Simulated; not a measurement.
# The substitutional impurity K_B in BP (F-43m) at charge +1, part 2 of 2

One charge state (+1) of a substitutional impurity in BP (F-43m), run in a cell of 54 host atoms with 1 B taken out and 1 K put in.

Plane-wave PAW DFT, r2SCAN; relaxation and single points of a defect supercell at fixed charge in a uniform background.

So far: The starting structure; Relaxation, r2SCAN.

### 3. Levels and charges at this geometry

Level of this step: plane-wave PAW DFT, r2SCAN; single point of a charged defect supercell on the structure relaxed with r2SCAN; PAW set soft_1.

This run also reports how far each state near the gap is spread, and the spin density at the nuclei.

qp1_M3.point/input.yaml

```yaml
crystal:
  checkpoint: "../qp1_M3.relax.run"
  host: checkpoint
total_charge: 1
basis:
  ecutwfc: 500
  xc_grid: 2
hamiltonian:
  xc: r2scan
  pseudopotentials: { kind: paw, paw: { folder: soft_1 } }
kpoints:
  mp_grid: { grid: [2, 2, 2], shift: [0.5, 0.5, 0.5] }
magnetization:
  spin_polarized: true
  initial_magnetization: 3
  spin_locking: { lock_magnetization: hard }
scf:
  occupations: { method: fixed }
  max_iter: 80
output:
  forces: true
  eigenvalues: true
  charged_corrections:
    epsilon: 9.31
    static_epsilon: 9.42
    defect_position: [0.666667, 0.333333, 0.666667]
  eigenstates: { localisation: true }
  populations: true
  efg: {}
checkpoint:
  read: "../qp1_M3.relax.run"
  write: "../qp1_M3.point.run"
  compress: false
  write_wavefunctions: false
  write_every: 100000
```

On the command line:

```console
> dft run input.yaml --threads 4 --pin off --max-ram 7536MiB --backend cpu --events-out ev --progress --plain --runs-dir out
```

Numbers of over 12 decimals in the logs are rounded to 6 here.

Output:

```text
[...]
crystal.checkpoint: the structure is that of <dir>, a `relax` run, at its step 13: its result, under r2scan at a charge of 1 e; 54 atoms read, 0 with a starting moment; crystal.structure_sha256 for this input is
[...]
Crystal: 54 atoms, lattice volume = 630.129 Å³
Basis set: ecut = 500 eV, 16049 PW (Γ), exchange–correlation on 144×144×144 points (8 copies of the dense FFT grid, shifted against one another)
Bands: 166, of which v1, the nominal top of the filled ones, is band 111 counted from 1 (110 counted from 0)
Symmetry: 1 space group operations
[...]
k-points: 4 of 8 (time reversal used)
[...]
Stability of the state it starts from, as read at its close in the collinear treatment: not read, because the mixer in use, unlike msr1, does not test its closes by its own steps (another_mixer); its run was given moments
Starting moments: Σ|m| = 3 μB on 54 of 54 sites; this step starts from the density that it was given
[...]
SCF iter   1: F=—  HF=-26137.186760 eV  |F-HF|=—  |Δ(HF+E_count)|=         —  Δρ=6.12e-7 (↑6.04e-7 ↓6.12e-7)  dr2=5.55e-9  dr2_τ=1.07e-10  dr2_m=1.76e-11  M=3.000 μB ∫|m|=3.148 μB  β_m=1.20  ethr=7.98e-12  ⟨swp⟩=3.5  Hψ=3121  notcnv=0
[...]
SCF iter   2: F=-26137.186760 eV  HF=-26137.186760 eV  |F-HF|=1.17e-9  |Δ(HF+E_count)|=   1.07e-9  Δρ=4.55e-7 (↑4.54e-7 ↓4.55e-7)  dr2=3.09e-9  dr2_τ=6.00e-11  dr2_m=1.61e-12  M=3.000 μB ∫|m|=3.148 μB  ethr=2.51e-12  ⟨swp⟩=2.0  Hψ=2241  notcnv=0
SCF 1 converged in 2 iterations: F = -26137.186760 eV  dr2 = 3.09e-9
[...]
this state was not tested for a lower state beside it, because the mixer in use, unlike msr1, does not test its closes by its own steps (another_mixer; see scf.mixing.algorithm and scf.lower_state_search)
SCF converged after 2 iterations
Magnetization: 3.0000 μB (112.0000 up, 109.0000 down)
Absolute magnetization: 3.1531 μB (∫|ρ↑−ρ↓|, with the PAW one-centre terms)
[...]
Per-site moments (μB) at R_I (Å): [(0.00107319, 0.807089), (0.026261, 0.809305), (0.00143799, 0.806967), [... 51 left out ...]
Free energy (F): -26137.186760 eV
[...]
Internal energy: -26137.186760 eV  (E = F + TS)
E sigma→0 (E₀):  -26137.186760 eV
Fermi energy:    9.927975 (↑ 10.005411, ↓ 9.061086) eV
[...]
--- Forces (eV/Å), atoms counted from 1 ---
  atom   1  B      0.00122780     0.00213894    -0.00013397
  atom   2  P      0.00764196    -0.00862317     0.00626711
  [... 6 atoms left out ...]
  atom   9  B     -0.00138999     0.00092019     0.00058946
  [... 12 atoms left out ...]
  atom  22  P      0.00011129     0.00338652     0.00031674
  [... 1 atom left out ...]
  atom  24  P     -0.00212027     0.00128476    -0.00136514
  [... 3 atoms left out ...]
  atom  28  P      0.00353827    -0.00241579     0.00476649
  [... 6 atoms left out ...]
  atom  35  B      0.00079021     0.00066150    -0.00398292
  [... 4 atoms left out ...]
  atom  40  P     -0.00178886     0.00211668    -0.00171755
  [... 4 atoms left out ...]
  atom  45  B     -0.00152706     0.00106493     0.00321630
  [... 1 atom left out ...]
  atom  47  K     -0.00330342    -0.00028171    -0.00333057
  [... 3 atoms left out ...]
  atom  51  B     -0.00238107     0.00083020     0.00079087
  [... 1 atom left out ...]
  atom  53  B     -0.00040780    -0.00218616    -0.00041729
  [... 1 atom left out ...]
  max |Σ_I F_I| component: 3.57e-3 eV/Å
--- PAW observables at the nuclei: V_zz in 10²¹ V/m², potentials from the cell's mean, atoms counted from 1 ---
  [... 16 lines on atoms farther from the defect left out ...]
  atom   9  B  V_zz =    -0.197452   η = 0.7270   by run symmetry: allowed
            electrostatic potential = -326.148738 V   contact ρ = 485.161422 e/Å³   contact ρ_s (e/Å³): all electrons +0.216897, valence +0.236034
  [... 24 lines on atoms farther from the defect left out ...]
  atom  22  P  V_zz =    +0.467833   η = 0.4893   by run symmetry: allowed
[...]
atom  24  P  V_zz =    +0.420261   η = 0.3449   by run symmetry: allowed
[...]
atom  28  P  V_zz =    -0.975480   η = 0.2518   by run symmetry: allowed
[...]
atom  35  B  V_zz =    +0.053073   η = 0.8967   by run symmetry: allowed
[...]
atom  40  P  V_zz =    +0.419919   η = 0.3516   by run symmetry: allowed
[...]
atom  45  B  V_zz =    -0.205389   η = 0.6839   by run symmetry: allowed
[...]
atom  47  K  V_zz =    -0.959708   η = 0.4440   by run symmetry: allowed
[...]
atom  51  B  V_zz =    +0.053357   η = 0.8928   by run symmetry: allowed
[...]
atom  53  B  V_zz =    +0.087256   η = 0.5092   by run symmetry: allowed
[...]
--- Charged-cell corrections in eV (Makov–Payne, q = +1.000 e, ε = 9.310 of the electrons, 9.420 with the ions) ---
[...]
E_corr1          = +0.260537  (monopole, q²α_M/2εL)
  F Makov-Payne    = n/a  (the rows are of the electrons' constant alone; dft place-levels tells what screens the charge)
[...]
--- Band table (eV; the first three rows and the last of 8) ---
[...]
[... further k-points left out ...]
--- Löwdin populations: 54 sites ---
  site symbol       q [e]    m [muB]
     0      B      3.6324     0.0036
     1      P      4.2342     0.0079
  [... 6 atoms left out ...]
     8      B      3.6608     0.0775
  [... 12 atoms left out ...]
    21      P      4.4941     0.4316
  [... 1 atom left out ...]
    23      P      4.4875     0.4418
  [... 3 atoms left out ...]
    27      P      4.5680     0.4395
  [... 6 atoms left out ...]
    34      B      3.6507     0.0437
  [... 4 atoms left out ...]
    39      P      4.4875     0.4420
  [... 4 atoms left out ...]
    44      B      3.6607     0.0713
  [... 1 atom left out ...]
    46      K      8.1353     0.0341
  [... 3 atoms left out ...]
    50      B      3.6507     0.0437
  [... 1 atom left out ...]
    52      B      3.6506     0.0464
  [... 1 atom left out ...]
  spilling = 0.009180 (of n_electrons = 221.000000)
```

It took 57 s on 4 threads of Arm Neoverse V1, shared host; peak memory 3 GiB; 3.7 min of CPU time.

States next to the filling edge at the first k-point, on the run's own zero (eigenstates.tsv). The participation number counts the atoms that a state is spread over, of 54; bands count from 0.

```csv
spin,band,energy (eV),occupation,participation,largest share on,share
down,103,8.138,1.00,43.8,P22,0.05
down,104,8.207,1.00,44.4,B41,0.04
down,105,8.324,1.00,41.7,B11,0.04
down,106,8.501,1.00,18.1,P28,0.14
down,107,8.843,1.00,44.9,B33,0.03
down,108,8.917,1.00,46.7,P48,0.03
down,109,10.157,0.00,13.0,P22,0.24
down,110,10.379,0.00,15.3,P28,0.20
down,111,10.469,0.00,20.5,P40,0.12
down,112,11.381,0.00,50.3,P34,0.03
down,113,11.392,0.00,48.1,P40,0.03
up,106,8.205,1.00,44.3,B43,0.04
up,107,8.687,1.00,41.3,P28,0.06
up,108,8.795,1.00,44.1,P24,0.04
up,109,9.398,1.00,12.9,P22,0.24
up,110,9.722,1.00,18.3,P28,0.18
up,111,9.762,1.00,21.0,P40,0.12
up,112,11.326,0.00,50.5,P34,0.03
up,113,11.335,0.00,48.7,P24,0.03
up,114,11.432,0.00,49.1,P14,0.03
up,115,11.653,0.00,44.4,P48,0.04
up,116,11.694,0.00,42.6,P34,0.04
```

Under r2SCAN at the first k-point of a 2×2×2 shifted mesh, the highest filled state is spin up, spread over 21 of 54 atoms, and the lowest empty one, 0.39 eV above it, is spin down, spread over 13 of 54 atoms.

Löwdin populations of the atoms near the centre, and their excess over far atoms of the same element, which can also hold differences between inequivalent host sites (the log counts sites from 0):

```csv
atom,distance from the centre (Å),electrons,excess
K47,0.46,8.135,-
P28,2.22,4.568,0.311
P22,2.64,4.494,0.237
P40,2.65,4.488,0.231
P24,2.66,4.487,0.230
B51,3.21,3.651,0.021
B53,3.21,3.651,0.021
B35,3.21,3.651,0.021
```

The largest moments in the atoms' spheres: P40 0.14, P24 0.14, P22 0.13, P28 0.13, K47 0.07, B25 0.04 μB.

Contact couplings A = (2/3) μ0 ge μB gN μN ρs / (2S h), for each element's most abundant magnetic isotope:

```csv
atom,isotope,distance from the centre (Å),contact spin density (e/Å³),A (MHz)
P24,31P,2.66,2.00,178.6
P40,31P,2.65,2.00,178.5
P22,31P,2.64,1.89,169.0
P28,31P,2.22,0.867,77.6
P2,31P,4.94,0.550,49.2
P4,31P,4.94,0.550,49.2
P20,31P,4.94,0.549,49.1
P16,31P,4.91,0.432,38.6
P32,31P,4.91,0.432,38.6
P34,31P,4.92,0.418,37.4
```

From the caveats of place-levels on the r2SCAN run of this state at a 2×2×2 shifted mesh, each cut to its opening words:

- charge +1 (3 μB): it parts from the run at its places by a charge that spreads by about 1.7 Å along one vector (1.4 Å or more is wide), by its potential at epsilon 9.31, taken [...]
- charge +1 (3 μB): its alignment with the host at atomic sites is doubtful: the mean over the far sites moves by -0.1295 eV from their farther parts to their nearer, more than [...]
- charge +1 (3 μB): its moments are held at its close (magnetization.spin_locking), by a field of 0.069 eV a Bohr magneton, and its energy and levels are of the state that this [...]
- charge +1 (3 μB): flagged: stability check not made

### 4. Results

```
charge                                                                 : +1
total moment                                                           : 3.00 μB, locked in the input
energy over the lowest state of this charge, uncorrected               : 0.26 eV
energy gained in the first finished relaxation of this state as set up : 14.16 eV, from the randomly displaced start
largest displacement from the ideal sites                              : 0.69 Å
neighbours of K47                                                      : P 2.54, P 2.54, P 2.55, P 2.68, B 2.89, B 2.89, B 2.90 Å
correction by place-levels, image charge and alignment (r2SCAN)        : 0.39 eV
move of K47 off its site                                               : 0.45 Å
highest filled state at the first k-point                              : spin up, spread over 21 of 54 atoms
lowest empty state at the first k-point                                : 0.39 eV above it, spin down, spread over 13 of 54 atoms
largest contact hyperfine coupling                                     : 179 MHz (31P, P24)
```

At charge +1 the cell relaxes by 14.16 eV from its start (a figure that depends in part on that start) in its first finished relaxation; after the last one (r2SCAN) atoms stand up to 0.69 Å from the ideal sites; at the first k-point the highest filled state is spread over 21 of 54 atoms and the lowest empty one lies 0.39 eV above it. place-levels (r2SCAN) holds charge +1 at 1 μB (lowest) and 3 μB (0.29 eV over the lowest), and puts (+1/0) at 0.48 eV above the valence top, with a gap of 1.41 eV. Another run of this charge, with another spin or start, lies 0.26 eV lower under r2SCAN at a 2×2×2 shifted mesh, so this is not the ground state. The energy fell by 14.159 eV from the randomly displaced start; against the sites as typed, P24 ends farthest off, by 0.69 Å, once the mean shift is taken out. What this leaves open: r2SCAN makes the gap too small and tends to spread out bound carriers.

[Logs are printed without paths, hosts, clocks, repeated set-up lines and the standing remarks that a program may print on its own settings, such as how far it seeks lower states.]

[Hosts, paths, dates, database ids (printed as entryN), source tags and the programs' standing remarks are cut or masked in the printed files.]

[A defect's name tells the site on which it was built; relaxed atoms can leave that site.]

[For some hosts the program warned that the k-mesh of the response run may be too coarse for force constants and the static dielectric constant; such warnings are not shown here.]
